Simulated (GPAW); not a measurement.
**KCdCO3F: second-harmonic generation and kin**

How strongly does KCdCO3F double the frequency of light?

Main program and level: GPAW 26.7.0; DFT, PBE, plane-wave PAW (GPAW data sets), scalar-relativistic, independent-particle second-harmonic generation.

## 1. Starting point

It takes space group P-6m2 (No. 187, hexagonal). The conventional cell has a = 5.132 Å, b = 5.132 Å, c = 4.432 Å, α = 90.00°, β = 90.00°, γ = 120.00°. Nearest to Cd lie 2 F at 2.22 Å and 6 O at 2.58 Å. K has 6 O at 2.80 Å and 3 F at 2.96 Å nearest. Nearest to F lie 2 Cd at 2.22 Å and 3 K at 2.96 Å. Nearest to O lie 1 C at 1.25 Å and 2 Cd at 2.58 Å and 2 K at 2.80 Å. Nearest to C lie 3 O at 1.25 Å. Farther neighbours and most contacts between anions are not listed.

Structure file:

```cif
data_structure
_symmetry_space_group_name_H-M 'P-6m2'
_symmetry_Int_Tables_number 187
_cell_length_a 5.1324
_cell_length_b 5.1324
_cell_length_c 4.4324
_cell_angle_alpha 90.000
_cell_angle_beta 90.000
_cell_angle_gamma 120.000
_cell_volume 101.11
loop_
_atom_site_label
_atom_site_type_symbol
_atom_site_symmetry_multiplicity
_atom_site_Wyckoff_symbol
_atom_site_fract_x
_atom_site_fract_y
_atom_site_fract_z
_atom_site_occupancy
Cd1 Cd 1 f 0.66667 0.33333 0.50000 1
K1 K 1 a 0.00000 0.00000 0.00000 1
F1 F 1 e 0.66667 0.33333 0.00000 1
O1 O 3 k 0.61500 0.80750 0.50000 1
C1 C 1 d 0.33333 0.66667 0.50000 1
```

## 2. Ground state

The self-consistent density comes first; it also tells whether there is a gap, which decides the occupations and the need for a Drude term.

This step: DFT, PBE, plane-wave PAW (GPAW data sets), scalar-relativistic, ground state (GPAW 26.7.0).

gs.py

```python
from ase import Atoms
from ase.dft.bandgap import bandgap
from gpaw import GPAW, PW, FermiDirac

atoms = Atoms(['Cd', 'K', 'F', 'O', 'O', 'O', 'C'],
              cell=[[5.132400000010, 0.000000000000, 0.000000000000],
                    [-2.566200000005, 4.444788782392, 0.000000000000],
                    [0.000000000000, 0.000000000000, 4.432400000000]],
              scaled_positions=[[0.666666666667, 0.333333333333, 0.500000000000],
                                [0.000000000000, 0.000000000000, 0.000000000000],
                                [0.666666666667, 0.333333333333, 0.000000000000],
                                [0.615000000000, 0.807500000000, 0.500000000000],
                                [0.192500000000, 0.807500000000, 0.500000000000],
                                [0.192500000000, 0.385000000000, 0.500000000000],
                                [0.333333333333, 0.666666666667, 0.500000000000]],
              pbc=[True, True, True])
atoms.calc = GPAW(mode=PW(450), xc='PBE', kpts={'size': (6, 6, 5), 'gamma': True},
                  occupations=FermiDirac(0.05), maxiter=150, txt='gs.txt')
print('energy (eV)', atoms.get_potential_energy())
print('Fermi level (eV)', atoms.calc.get_fermi_level())
print('valence electrons', atoms.calc.get_number_of_electrons())
print('gap (eV)', bandgap(atoms.calc, output=None)[0])
print('direct gap (eV)', bandgap(atoms.calc, direct=True, output=None)[0])
atoms.calc.write('gs.gpw')
```

Started as:

```sh
$ OMP_NUM_THREADS=1 python gs.py
```

Numbers of over 12 decimals in the logs are rounded to 6 here.

Output:

```text
__  _  _
 | _ |_)|_||  |
 |__||  | ||/\| - 26.7.0

Versions:
  Python: 3.12.14
  ASE:    3.29.0
  Numpy:  2.5.5
  Scipy:  1.18.1
  Libxc:  7.0.0

Input parameters:
  mode=PW(ecut=450.000000),
  kpts=MonkhorstPack(size=(6, 6, 5), gamma=True),
  maxiter=150,
  occupations=Occupations(name='fermi-dirac', width=0.05, fixmagmom=False),
  xc=XC(name='PBE')

Diagonalizing LCAO Hamiltonian
Converting LCAO to pw mode

[...]
|         32 |        13.232 |     0.000 |
|         33 |        13.520 |     0.000 |

Gap: 1.652 eV
Transition (v -> c):
  (s=0, k=1, n=24, [0.00, 0.00, 0.20]) -> (s=0, k=0, n=25, [0.00, 0.00, 0.00])
Direct/indirect transitions are different
Direct gap: 1.676 eV
Transition at: (s=0, k=0, n=24, [0.00, 0.00, 0.00])

--- standard output ---
energy (eV) -37.615361
Fermi level (eV) 3.452432
valence electrons 50.0
gap (eV) 1.651747
direct gap (eV) 1.675994
[key lines of the parts left out:]
Converged in 9 steps
Free energy:     -37.615361
dipole moment: (-9.824272, -15.916585, -29.428407)  # |e|*Ang
```

Run time: 30 s. Hardware: 1 thread of Arm Neoverse V2, shared host; peak memory 0.2 GiB.

Numbers from this step:

```
energy                 : -37.62 eV
Fermi energy           : 3.452 eV
gap on the k-mesh      : 1.652 eV
direct gap on the mesh : 1.676 eV
electrons              : 50
```

There is a gap, 1.65 eV on this mesh (points off the mesh can give less).

## 3. Momentum matrix elements

First the matrix elements, on the mesh without point-group folding.

This step: DFT, PBE, plane-wave PAW (GPAW data sets), scalar-relativistic, bands at fixed density, momentum matrix elements (GPAW 26.7.0).

nlo.py

```python
from ase.dft.bandgap import bandgap
from gpaw import GPAW, FermiDirac
from gpaw.nlopt.matrixel import make_nlodata

calc = GPAW('gs.gpw').fixed_density(kpts={'size': (6, 6, 4), 'gamma': False}, nbands=56, convergence={'bands': 50},
                                    occupations=FermiDirac(0.001), symmetry={'point_group': False, 'time_reversal': True}, txt='nlo.txt')
print('gap (eV)', bandgap(calc, output=None)[0])
print('direct gap (eV)', bandgap(calc, direct=True, output=None)[0])
print('top band over the Fermi level (eV)', min(calc.get_eigenvalues(kpt=k)[49] for k in range(len(calc.get_ibz_k_points()))) - calc.get_fermi_level())
calc.write('nlo.gpw', mode='all')
make_nlodata('nlo.gpw', ni=13, nf=50).write('mml.npz')
```

Started as:

```sh
$ OMP_NUM_THREADS=1 python nlo.py
```

Output:

```text
Diagonalizing LCAO Hamiltonian
Converting LCAO to pw mode
convergence criteria:
- Maximum integral of absolute [eigenst]ate change: 4e-08 eV^2 / valence electron
maximum number of iterations: 150

SCF iterations
|iter     |      energy | eigst |  dens |
|iter:   1||             | +2.92 |       |
|iter:   2||             | +1.81 |       |
|iter:   3||             | +0.78 |       |
[...]
|iter:  11||             | -6.25 |       |
|iter:  12||             | -7.05 |       |
|iter:  13||             | -7.50c|       |
SCF steps: 13
  __  _  _
 | _ |_)|_||  |
[...]
Python: 3.12.14
  ASE:    3.29.0
  Numpy:  2.5.5
  Scipy:  1.18.1
  Libxc:  7.0.0

Input parameters:
  mode=PW(ecut=450.000000),
  convergence={'bands': 50},
  gpts=array([27, 27, 24]),
  kpts=MonkhorstPack(size=(6, 6, 4), gamma=False),
  maxiter=150,
  nbands=56,
  occupations=Occupations(name='fermi-dirac', width=0.001, fixmagmom=False),
  parallel={},
  symmetry=Symmetry(point_group=False),
  xc=XC(name='PBE')

--- standard output ---
gap (eV) 2.016558
direct gap (eV) 2.025110
top band over the Fermi level (eV) 19.640018
At least 0.01 GB of memory is required on master.
Calculating momentum matrix elements for spin channel 0.
10.503633s |----------------------------------------| Time: 5.237s
```

Run time: 3.4 min. Hardware: 1 thread; peak memory 0.4 GiB.

Numbers from this step:

| Property | Result |
| --- | --- |
| direct gap on the mesh | 2.025 eV |

## 4. Second-harmonic generation

The second-order response, which needs sums over three bands.

This step: DFT, PBE, plane-wave PAW (GPAW data sets), scalar-relativistic, independent-particle second-harmonic generation (GPAW 26.7.0).

shg.py

```python
import numpy as np
from gpaw.mpi import world
from gpaw.nlopt.basic import NLOData
from gpaw.nlopt.shg import get_shg

nlodata = NLOData.load('mml.npz', comm=world)
w = np.linspace(0.05, 6, 121)
for pol in ['xxy']:
    x = get_shg(nlodata, freqs=w, eta=0.05, pol=pol, eshift=1.0, gauge='lg', out_name=f'shg_{pol}.npy')
    np.savetxt(f'shg_{pol}.txt', np.c_[w, x[1].real * 1e12, x[1].imag * 1e12], fmt='%.5g', header='eV, Re and Im chi(2) in pm/V')
```

Started as:

```sh
$ OMP_NUM_THREADS=1 python shg.py
```

Output:

```text

--- standard output ---
Calculating SHG spectrum (in 1 cores).
Calculation in the lg gauge for element xxy.
At least 27.07 MB of memory is required.
29.890417s |----------------------------------------| Time: 14.951s
```

The job ended after 16 s (1 thread; peak memory 0.1 GiB).

This step gave:

```
largest chi(2) component at low energy : 7.502 pm/V
largest chi(2) at a resonance          : 82.18 pm/V
```

Sum at mesh points, not converged in k. |χ(2)(−2ω;ω,ω)|, xxy against pump photon energy:

```
pump photon energy (eV)  |χ(2)(−2ω;ω,ω)|, xxy (pm/V)
                    0.2                         7.54
                    0.4                         7.69
                    0.6                         7.93
                    0.8                         8.31
                    1.0                         8.85
                    1.2                         9.64
                    1.4                         10.9
                    1.6                         12.5
                    1.8                         14.4
                    2.0                         15.9
                    2.2                         19.6
                    2.4                         30.1
                    2.6                         30.7
                    2.8                         32.2
                    3.0                         25.7
                    3.2                         25.8
                    3.4                         30.4
                    3.6                         26.1
                    3.8                         16.4
                    4.0                         20.0
                    4.2                         15.7
                    4.4                         42.6
                    4.6                         22.2
                    4.8                         32.2
                    5.0                         45.1
                    5.2                         32.6
                    5.4                         58.7
                    5.6                         81.0
                    5.8                         28.8
                    6.0                         78.2
```

## 5. Shift current

Without inversion, absorption moves charge within the cell, which gives a direct current under uniform light.

This step: DFT, PBE, plane-wave PAW (GPAW data sets), scalar-relativistic, independent-particle shift current (GPAW 26.7.0).

shift.py

```python
import numpy as np
from ase.units import Ha
from gpaw.mpi import world
from gpaw.nlopt.basic import NLOData
from gpaw.nlopt.shift import get_shift

nlodata = NLOData.load('mml.npz', comm=world)
w = np.linspace(0.0, 8, 121)
for pol in ['xxy']:
    x = get_shift(nlodata, freqs=w, eta=0.2, pol=pol, eshift=1.0 / Ha, Etol=0.01, out_name=f'shift_{pol}.npy')
    np.savetxt(f'shift_{pol}.txt', np.c_[w, x[1].real * 1e6], fmt='%.5g', header='eV, sigma in uA/V^2')
```

Started as:

```sh
$ OMP_NUM_THREADS=1 python shift.py
```

Output:

```text

--- standard output ---
Calculating shift current (in 1 cores).
Calculation for element xxy.
At least 27.07 MB of memory is required.
0.535000s |----------------------------------------| Time: 0.249s
```

It took 0.89 s on 1 thread; peak memory 0.1 GiB.

Read-outs, printed or worked out from the files:

* largest shift conductivity in size: 4.655 uA/V²

Sum at mesh points, not converged in k. Shift-current conductivity, xxy against photon energy:

```
photon energy (eV)  shift-current conductivity, xxy (uA/V²)
              0.00                                        0
              0.25                                 -0.00367
              0.50                                 -0.00743
              0.75                                  -0.0114
              1.00                                  -0.0156
              1.25                                  -0.0203
              1.50                                  -0.0255
              1.75                                  -0.0316
              2.00                                  -0.0389
              2.25                                  -0.0481
              2.50                                  -0.0604
              2.75                                  -0.0796
              3.00                                   -0.117
              3.25                                   -0.169
              3.50                                   -0.194
              3.75                                   -0.277
              4.00                                   -0.360
              4.25                                   -0.548
              4.50                                   -0.778
              4.75                                    -1.49
              5.00                                    -2.81
              5.25                                    -2.98
              5.50                                    -2.89
              5.75                                    -2.95
              6.00                                    -3.54
              6.25                                    -3.36
              6.50                                    -3.83
              6.75                                    -4.07
              7.00                                    -4.66
              7.25                                    -3.24
              7.50                                    -2.50
              7.75                                    -2.60
              8.00                                    -3.02
```

## 6. Broadening in the shift current, 0.2 eV

The broadening is typed; it stands in for lifetimes and for the finite mesh, and it sets peak heights.

shift.py is that of step 5.

Started as:

```sh
$ OMP_NUM_THREADS=1 python shift.py
```

Output:

```text

--- standard output ---
Calculating shift current (in 1 cores).
Calculation for element xxy.
At least 27.07 MB of memory is required.
0.528597s |----------------------------------------| Time: 0.250s
```

Elapsed: 0.93 s, on 1 thread; peak memory 0.1 GiB.

Sum at mesh points, not converged in k. Table of shift-current conductivity, xxy by photon energy:

```
photon energy (eV)  shift-current conductivity, xxy (uA/V²)
               0.0                                        0
               0.2                                 -0.00293
               0.4                                 -0.00591
               0.6                                 -0.00897
               0.8                                  -0.0122
               1.0                                  -0.0156
               1.2                                  -0.0193
               1.4                                  -0.0233
               1.6                                  -0.0278
               1.8                                  -0.0330
               2.0                                  -0.0389
               2.2                                  -0.0460
               2.4                                  -0.0549
               2.6                                  -0.0668
               2.8                                  -0.0850
               3.0                                   -0.117
               3.2                                   -0.159
               3.4                                   -0.180
               3.6                                   -0.223
               3.8                                   -0.292
               4.0                                   -0.360
               4.2                                   -0.519
               4.4                                   -0.635
               4.6                                   -0.997
               4.8                                    -1.71
               5.0                                    -2.81
               5.2                                    -3.03
               5.4                                    -2.89
               5.6                                    -2.97
               5.8                                    -2.98
               6.0                                    -3.54
               6.2                                    -3.50
               6.4                                    -3.49
               6.6                                    -3.99
               6.8                                    -4.16
               7.0                                    -4.66
               7.2                                    -3.54
               7.4                                    -2.70
               7.6                                    -2.50
               7.8                                    -2.62
               8.0                                    -3.02
```

## 7. Summary of results

```json
{
 "largest chi(2) component at low energy (second-harmonic generation, xxy, scissors 1 eV)": "7.50 pm/V",
 "largest shift conductivity in size (shift current, scissors 1 eV)": "4.66 uA/V²",
 "largest shift conductivity in size (broadening in the shift current, 0.2 eV, scissors 1 eV)": "4.66 uA/V²"
}
```

**Reading.** The largest component at low energy is 7.50 pm/V with a scissors shift of 1 eV; the highest resonance of the components run reaches 82 pm/V on the program's fine grid, a height that hangs on mesh and broadening. Heights and fine structure depend on the k-mesh and the broadening typed. These are independent-particle sums without local fields or excitons; the scissors shift is typed, and χ(2) falls as the gap grows. Second-order sums converge slowly in k, and this mesh is coarse, so single components can be off by a large factor.

[Machine, clock and banner lines and Python warnings are left out of the logs.]

[Logs are printed without paths, hosts, clocks, repeated set-up lines and the standing remarks that a program may print on its own settings, such as how far it seeks lower states.]

[Hosts, paths, dates, database ids (printed as entryN), source tags and the programs' standing remarks are cut or masked in the printed files.]
